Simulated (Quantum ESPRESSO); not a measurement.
# ScF3 (Pm-3m): phonons against volume, part 4 of 8

Aim: how the vibrations of ScF3 shift with volume, and the expansion that follows.

Experimental results on record:
- volume expansion coefficient -24 1e-6/K near room temperature (given in “Descriptors for thermal expansion in solids”, 2017, arXiv:1701.03966)

Quantum ESPRESSO 7.5; DFT LDA, scalar-relativistic, plane waves, GBRV ultrasoft pseudopotentials.

So far. Step 3 (Finding the static equilibrium): After the last step pw.x solved the final cell once more on a basis chosen for it, which moves the energy without moving the atoms. Step 4 (Self-consistent run): On a basis chosen for the relaxed cell the pressure is -0.014 GPa, small enough for phonons.

## Step 5: Born charges and dielectric tensor

In a polar crystal the Born charges and ε∞ give the long-range dipole term that a finite supercell misses.

The input, ph.in:

```
phonons
&inputph
   prefix = 'x'
   outdir = './tmp'
   fildyn = 'x.dyn'
   tr2_ph = 1.0d-18
   epsil = .true.
/
0.000000000 0.000000000 0.000000000
```

The input, scf.in:

```
&control
   calculation = 'scf'
   prefix = 'x'
   outdir = './tmp'
   pseudo_dir = './pseudo'
   tprnfor = .true.
   tstress = .true.
/
&system
   ibrav = 0
   nat = 4
   ntyp = 2
   ecutwfc = 45.0
   ecutrho = 270.0
   occupations = 'fixed'
   nbnd = 18
/
&electrons
   conv_thr = 1.0d-12
   mixing_beta = 0.7
   electron_maxstep = 100
/
ATOMIC_SPECIES
 Sc     44.9559  Sc.upf
 F      18.9984  F.upf
CELL_PARAMETERS angstrom
     3.972860686    0.000000000    0.000000000
     0.000000000    3.972860686    0.000000000
     0.000000000    0.000000000    3.972860686
ATOMIC_POSITIONS crystal
 Sc     0.000000000   0.000000000   0.000000000
 F      0.500000000   0.000000000   0.000000000
 F      0.000000000   0.500000000   0.000000000
 F      0.000000000   0.000000000   0.500000000
K_POINTS automatic
 6 6 6 0 0 0
```

Run with:

```console
$ OMP_NUM_THREADS=1 mpirun -n 8 ph.x -nk 8 -in ph.in > ph.out
```

Log:

```text
[banner, memory and clock lines left out]
Program PHONON v.7.5

     ./tmp/x.save/

     IMPORTANT: XC functional enforced from input :
     Exchange-correlation= PZ
                           (   1   1   0   0   0   0   0)
     Any further DFT definition will be discarded
     Please, verify this is what you really want

     G-vector sticks info

     Reading collected, re-writing distributed wavefunctions in ./tmp/

     Number and degeneracy of irreps per q-point
       N         xq(1)         xq(2)         xq(3)   N irreps
       1   0.000000000   0.000000000   0.000000000       4
        3   3   3   3

     Calculation of q =    0.0000000   0.0000000   0.0000000

     phonons

     bravais-lattice index     =            0
     lattice parameter (alat)  =       7.5076  a.u.
     unit-cell volume          =     423.1619 (a.u.)^3
     number of atoms/cell      =            4
     number of atomic types    =            2
     kinetic-energy cut-off    =      45.0000  Ry
     charge density cut-off    =     270.0000  Ry
     convergence threshold     =      1.0E-18
     beta                      =       0.7000
     number of iterations used =            4
     Exchange-correlation= PZ
                           (   1   1   0   0   0   0   0)

     celldm(1)=    7.50762  celldm(2)=    0.00000  celldm(3)=    0.00000
     celldm(4)=    0.00000  celldm(5)=    0.00000  celldm(6)=    0.00000

     crystal axes: (cart. coord. in units of alat)
               a(1) = (  1.0000  0.0000  0.0000 )
               a(2) = (  0.0000  1.0000  0.0000 )
               a(3) = (  0.0000  0.0000  1.0000 )

     reciprocal axes: (cart. coord. in units 2 pi/alat)
               b(1) = (  1.0000  0.0000  0.0000 )
               b(2) = (  0.0000  1.0000  0.0000 )
               b(3) = (  0.0000  0.0000  1.0000 )

     Atoms inside the unit cell:

     Cartesian axes

     site n.  atom      mass           positions (alat units)
        1  Sc     44.9559   tau(    1) = (    0.00000    0.00000    0.00000  )
        2  F      18.9984   tau(    2) = (    0.50000    0.00000    0.00000  )
        3  F      18.9984   tau(    3) = (    0.00000    0.50000    0.00000  )
        4  F      18.9984   tau(    4) = (    0.00000    0.00000    0.50000  )

     Computing dynamical matrix for
                    q = (   0.0000000   0.0000000   0.0000000 )

     49 Sym.Ops. (with q -> -q+G )

     G cutoff =  385.4858  (  31559 G-vectors)     FFT grid: ( 40, 40, 40)
     G cutoff =  256.9906  (  17077 G-vectors)  smooth grid: ( 36, 36, 36)
     number of k points=    20
                       cart. coord. in units 2pi/alat
        k(    1) = (   0.0000000   0.0000000   0.0000000), wk =   0.0092593
        k(    2) = (   0.0000000   0.0000000   0.1666667), wk =   0.0555556
        k(    3) = (   0.0000000   0.0000000   0.3333333), wk =   0.0555556
        k(    4) = (   0.0000000   0.0000000  -0.5000000), wk =   0.0277778
        k(    5) = (   0.0000000   0.1666667   0.1666667), wk =   0.1111111
        k(    6) = (   0.0000000   0.1666667   0.3333333), wk =   0.2222222
        k(    7) = (   0.0000000   0.1666667  -0.5000000), wk =   0.1111111
        k(    8) = (   0.0000000   0.3333333   0.3333333), wk =   0.1111111
        k(    9) = (   0.0000000   0.3333333  -0.5000000), wk =   0.1111111
        k(   10) = (   0.0000000  -0.5000000  -0.5000000), wk =   0.0277778
        k(   11) = (   0.1666667   0.1666667   0.1666667), wk =   0.0740741
        k(   12) = (   0.1666667   0.1666667   0.3333333), wk =   0.2222222
        k(   13) = (   0.1666667   0.1666667  -0.5000000), wk =   0.1111111
        k(   14) = (   0.1666667   0.3333333   0.3333333), wk =   0.2222222
        k(   15) = (   0.1666667   0.3333333  -0.5000000), wk =   0.2222222
        k(   16) = (   0.1666667  -0.5000000  -0.5000000), wk =   0.0555556
        k(   17) = (   0.3333333   0.3333333   0.3333333), wk =   0.0740741
        k(   18) = (   0.3333333   0.3333333  -0.5000000), wk =   0.1111111
        k(   19) = (   0.3333333  -0.5000000  -0.5000000), wk =   0.0555556
        k(   20) = (  -0.5000000  -0.5000000  -0.5000000), wk =   0.0092593

     PseudoPot. # 1 for Sc read from file:
     ./pseudo/Sc.upf
     Pseudo is Ultrasoft + core correction, Zval = 11.0
     Using radial grid of  849 points,  6 beta functions with:
                l(1) =   0
                l(2) =   0
                l(3) =   1
                l(4) =   1
                l(5) =   2
                l(6) =   2
     Q(r) pseudized with  6 coefficients,  rinner =    1.200   1.200   1.200
                                                       1.200   1.200

     PseudoPot. # 2 for F  read from file:
     ./pseudo/F.upf
     Pseudo is Ultrasoft, Zval =  7.0
     Using radial grid of  799 points,  4 beta functions with:
                l(1) =   0
                l(2) =   0
                l(3) =   1
                l(4) =   1
     Q(r) pseudized with  8 coefficients,  rinner =    0.950   0.950   0.950

     Mode symmetry, O_h (m-3m)  point group:

     Electric field:
     Dielectric constant
     Born effective charges as d Force / d E

     Atomic displacements:
     There are    4 irreducible representations

     Representation     1      3 modes -  To be done

     Representation     2      3 modes -  To be done

     Representation     3      3 modes -  To be done

     Representation     4      3 modes -  To be done

     Alpha used in Ewald sum =   2.5000

     Electric Fields Calculation

      thresh= 1.000E-02 alpha_mix =  0.700 |ddv_scf|^2 =  2.188E-08

      thresh= 1.479E-05 alpha_mix =  0.700 |ddv_scf|^2 =  2.814E-09

      thresh= 5.304E-06 alpha_mix =  0.700 |ddv_scf|^2 =  5.020E-11

      thresh= 7.085E-07 alpha_mix =  0.700 |ddv_scf|^2 =  1.604E-12

      thresh= 1.266E-07 alpha_mix =  0.700 |ddv_scf|^2 =  7.441E-15

      thresh= 8.626E-09 alpha_mix =  0.700 |ddv_scf|^2 =  2.467E-17

      thresh= 4.967E-10 alpha_mix =  0.700 |ddv_scf|^2 =  5.683E-19

     End of electric fields calculation

          Dielectric constant in cartesian axis

          (       2.271670914       0.000000000       0.000000000 )
          (       0.000000000       2.271670914       0.000000000 )
          (       0.000000000       0.000000000       2.271670914 )

          Effective charges (d Force / dE) in cartesian axis without acoustic sum rule applied (asr)

           atom    1  Sc    Mean Z*:        3.97364
      Ex  (        3.97364        0.00000        0.00000 )
      Ey  (        0.00000        3.97364        0.00000 )
      Ez  (        0.00000        0.00000        3.97364 )
           atom    2  F     Mean Z*:       -1.32398
      Ex  (       -2.68805        0.00000        0.00000 )
      Ey  (        0.00000       -0.64195        0.00000 )
      Ez  (        0.00000        0.00000       -0.64195 )
           atom    3  F     Mean Z*:       -1.32398
      Ex  (       -0.64195        0.00000        0.00000 )
      Ey  (        0.00000       -2.68805        0.00000 )
      Ez  (        0.00000        0.00000       -0.64195 )
           atom    4  F     Mean Z*:       -1.32398
      Ex  (       -0.64195        0.00000        0.00000 )
      Ey  (        0.00000       -0.64195        0.00000 )
      Ez  (        0.00000        0.00000       -2.68805 )

          Effective charges Sum: Mean:        0.00170
              0.00170        0.00000        0.00000
              0.00000        0.00170        0.00000
              0.00000        0.00000        0.00170

          Effective charges (d Force / dE) in cartesian axis with asr applied:
           atom    1  Sc    Mean Z*:        3.97322
      E*x (        3.97322        0.00000        0.00000 )
      E*y (        0.00000        3.97322        0.00000 )
      E*z (        0.00000        0.00000        3.97322 )
           atom    2  F     Mean Z*:       -1.32441
      E*x (       -2.68847        0.00000        0.00000 )
      E*y (        0.00000       -0.64237        0.00000 )
      E*z (        0.00000        0.00000       -0.64237 )
           atom    3  F     Mean Z*:       -1.32441
      E*x (       -0.64237        0.00000        0.00000 )
      E*y (        0.00000       -2.68847        0.00000 )
      E*z (        0.00000        0.00000       -0.64237 )
           atom    4  F     Mean Z*:       -1.32441
      E*x (       -0.64237        0.00000        0.00000 )
      E*y (        0.00000       -0.64237        0.00000 )
      E*z (        0.00000        0.00000       -2.68847 )

     Representation #   1 modes #   1   2   3

     Self-consistent Calculation

      thresh= 1.000E-02 alpha_mix =  0.700 |ddv_scf|^2 =  1.136E-06

      thresh= 1.066E-04 alpha_mix =  0.700 |ddv_scf|^2 =  4.002E-08

      thresh= 2.000E-05 alpha_mix =  0.700 |ddv_scf|^2 =  1.463E-09

      thresh= 3.825E-06 alpha_mix =  0.700 |ddv_scf|^2 =  8.416E-12

      thresh= 2.901E-07 alpha_mix =  0.700 |ddv_scf|^2 =  3.115E-14

      thresh= 1.765E-08 alpha_mix =  0.700 |ddv_scf|^2 =  6.214E-16

      thresh= 2.493E-09 alpha_mix =  0.700 |ddv_scf|^2 =  3.015E-18

      thresh= 1.736E-10 alpha_mix =  0.700 |ddv_scf|^2 =  2.400E-20

     End of self-consistent calculation

     Convergence has been achieved

     Representation #   2 modes #   4   5   6

     Self-consistent Calculation

      thresh= 1.000E-02 alpha_mix =  0.700 |ddv_scf|^2 =  7.736E-07

[...]
End of self-consistent calculation

     Convergence has been achieved

     Representation #   3 modes #   7   8   9

     Self-consistent Calculation

[...]
thresh= 8.124E-10 alpha_mix =  0.700 |ddv_scf|^2 =  1.305E-18

      thresh= 1.142E-10 alpha_mix =  0.700 |ddv_scf|^2 =  3.252E-20

     End of self-consistent calculation

     Convergence has been achieved

     Representation #   4 modes #  10  11  12

     Self-consistent Calculation

      thresh= 1.000E-02 alpha_mix =  0.700 |ddv_scf|^2 =  4.728E-07

      thresh= 6.876E-05 alpha_mix =  0.700 |ddv_scf|^2 =  4.372E-10

      thresh= 2.091E-06 alpha_mix =  0.700 |ddv_scf|^2 =  1.979E-12

      thresh= 1.407E-07 alpha_mix =  0.700 |ddv_scf|^2 =  5.435E-15

      thresh= 7.373E-09 alpha_mix =  0.700 |ddv_scf|^2 =  2.676E-17

      thresh= 5.173E-10 alpha_mix =  0.700 |ddv_scf|^2 =  4.880E-19

     End of self-consistent calculation

     Convergence has been achieved

     Number of q in the star =    1
     List of q in the star:
          1   0.000000000   0.000000000   0.000000000

          Dielectric constant in cartesian axis

          (       2.271670914       0.000000000       0.000000000 )
          (       0.000000000       2.271670914       0.000000000 )
          (       0.000000000       0.000000000       2.271670914 )

          Effective charges (d Force / dE) in cartesian axis without acoustic sum rule applied (asr)

           atom    1  Sc    Mean Z*:        3.97364
      Ex  (        3.97364        0.00000        0.00000 )
      Ey  (        0.00000        3.97364        0.00000 )
      Ez  (        0.00000        0.00000        3.97364 )
           atom    2  F     Mean Z*:       -1.32398
      Ex  (       -2.68805        0.00000        0.00000 )
      Ey  (        0.00000       -0.64195        0.00000 )
      Ez  (        0.00000        0.00000       -0.64195 )
           atom    3  F     Mean Z*:       -1.32398
      Ex  (       -0.64195        0.00000        0.00000 )
      Ey  (        0.00000       -2.68805        0.00000 )
      Ez  (        0.00000        0.00000       -0.64195 )
           atom    4  F     Mean Z*:       -1.32398
      Ex  (       -0.64195        0.00000        0.00000 )
      Ey  (        0.00000       -0.64195        0.00000 )
      Ez  (        0.00000        0.00000       -2.68805 )

          Effective charges Sum: Mean:        0.00170
              0.00170        0.00000        0.00000
              0.00000        0.00170        0.00000
              0.00000        0.00000        0.00170

          Effective charges (d Force / dE) in cartesian axis with asr applied:
           atom    1  Sc    Mean Z*:        3.97322
      E*x (        3.97322        0.00000        0.00000 )
      E*y (        0.00000        3.97322        0.00000 )
      E*z (        0.00000        0.00000        3.97322 )
           atom    2  F     Mean Z*:       -1.32441
      E*x (       -2.68847        0.00000        0.00000 )
      E*y (        0.00000       -0.64237        0.00000 )
      E*z (        0.00000        0.00000       -0.64237 )
           atom    3  F     Mean Z*:       -1.32441
      E*x (       -0.64237        0.00000        0.00000 )
      E*y (        0.00000       -2.68847        0.00000 )
      E*z (        0.00000        0.00000       -0.64237 )
           atom    4  F     Mean Z*:       -1.32441
      E*x (       -0.64237        0.00000        0.00000 )
      E*y (        0.00000       -0.64237        0.00000 )
      E*z (        0.00000        0.00000       -2.68847 )

     Diagonalizing the dynamical matrix

     q = (    0.000000000   0.000000000   0.000000000 )

 **************************************************************************
     freq (    1) =      -0.285393 [THz] =      -9.519698 [cm-1]
     freq (    2) =      -0.285393 [THz] =      -9.519698 [cm-1]
     freq (    3) =      -0.285393 [THz] =      -9.519698 [cm-1]
     freq (    4) =       3.726238 [THz] =     124.293920 [cm-1]
     freq (    5) =       3.726238 [THz] =     124.293920 [cm-1]
     freq (    6) =       3.726238 [THz] =     124.293920 [cm-1]
     freq (    7) =       5.656606 [THz] =     188.684064 [cm-1]
     freq (    8) =       5.656606 [THz] =     188.684064 [cm-1]
     freq (    9) =       5.656606 [THz] =     188.684064 [cm-1]
     freq (   10) =      14.736398 [THz] =     491.553314 [cm-1]
     freq (   11) =      14.736398 [THz] =     491.553314 [cm-1]
     freq (   12) =      14.736398 [THz] =     491.553314 [cm-1]
 **************************************************************************

     Mode symmetry, O_h (m-3m)  point group:

     freq (   1-   3) =         -9.5  [cm-1]   --> T_1u G_15  G_4- I
     freq (   4-   6) =        124.3  [cm-1]   --> T_2u G_25  G_5-
     freq (   7-   9) =        188.7  [cm-1]   --> T_1u G_15  G_4- I
     freq (  10-  12) =        491.6  [cm-1]   --> T_1u G_15  G_4- I
```

Elapsed: 2.2 min, on 8 MPI ranks of Intel Xeon at 2.70GHz, shared host; 18 min of CPU time.

ε∞:

```
2.27 0.00 0.00
0.00 2.27 0.00
0.00 0.00 2.27
```

Born charge (rows field, columns displacement), before the sum rule (e), principal values of the symmetric part by kind of site:

| atom | atoms with these values | low | middle | high | mean |
| --- | --- | --- | --- | --- | --- |
| Sc1 | 1 | 3.97 | 3.97 | 3.97 | 3.97 |
| F2 | 3 | -2.69 | -0.64 | -0.64 | -1.32 |

In full for F2:

```
-2.69  0.00  0.00
 0.00 -0.64  0.00
 0.00  0.00 -0.64
```

The Born charges sum to zero within 0.0017 e; the rest is removed before use. Acoustic frequencies in this log differ from zero by the error of the sum rule, which ph.x does not impose.

(Continued in part 5 of 8.)

[Logs are printed without paths, hosts, clocks, repeated set-up lines and the standing remarks that a program may print on its own settings, such as how far it seeks lower states.]

[Hosts, paths, dates, database ids (printed as entryN), source tags and the programs' standing remarks are cut or masked in the printed files.]

[A step with changed settings may run another functional than the one named; its input shows which.]

[Pressures of single members of a volume series are the stress at the run's cutoff; with an incomplete basis they can lie off −dE/dV of the same runs, and they are not shown converged.]
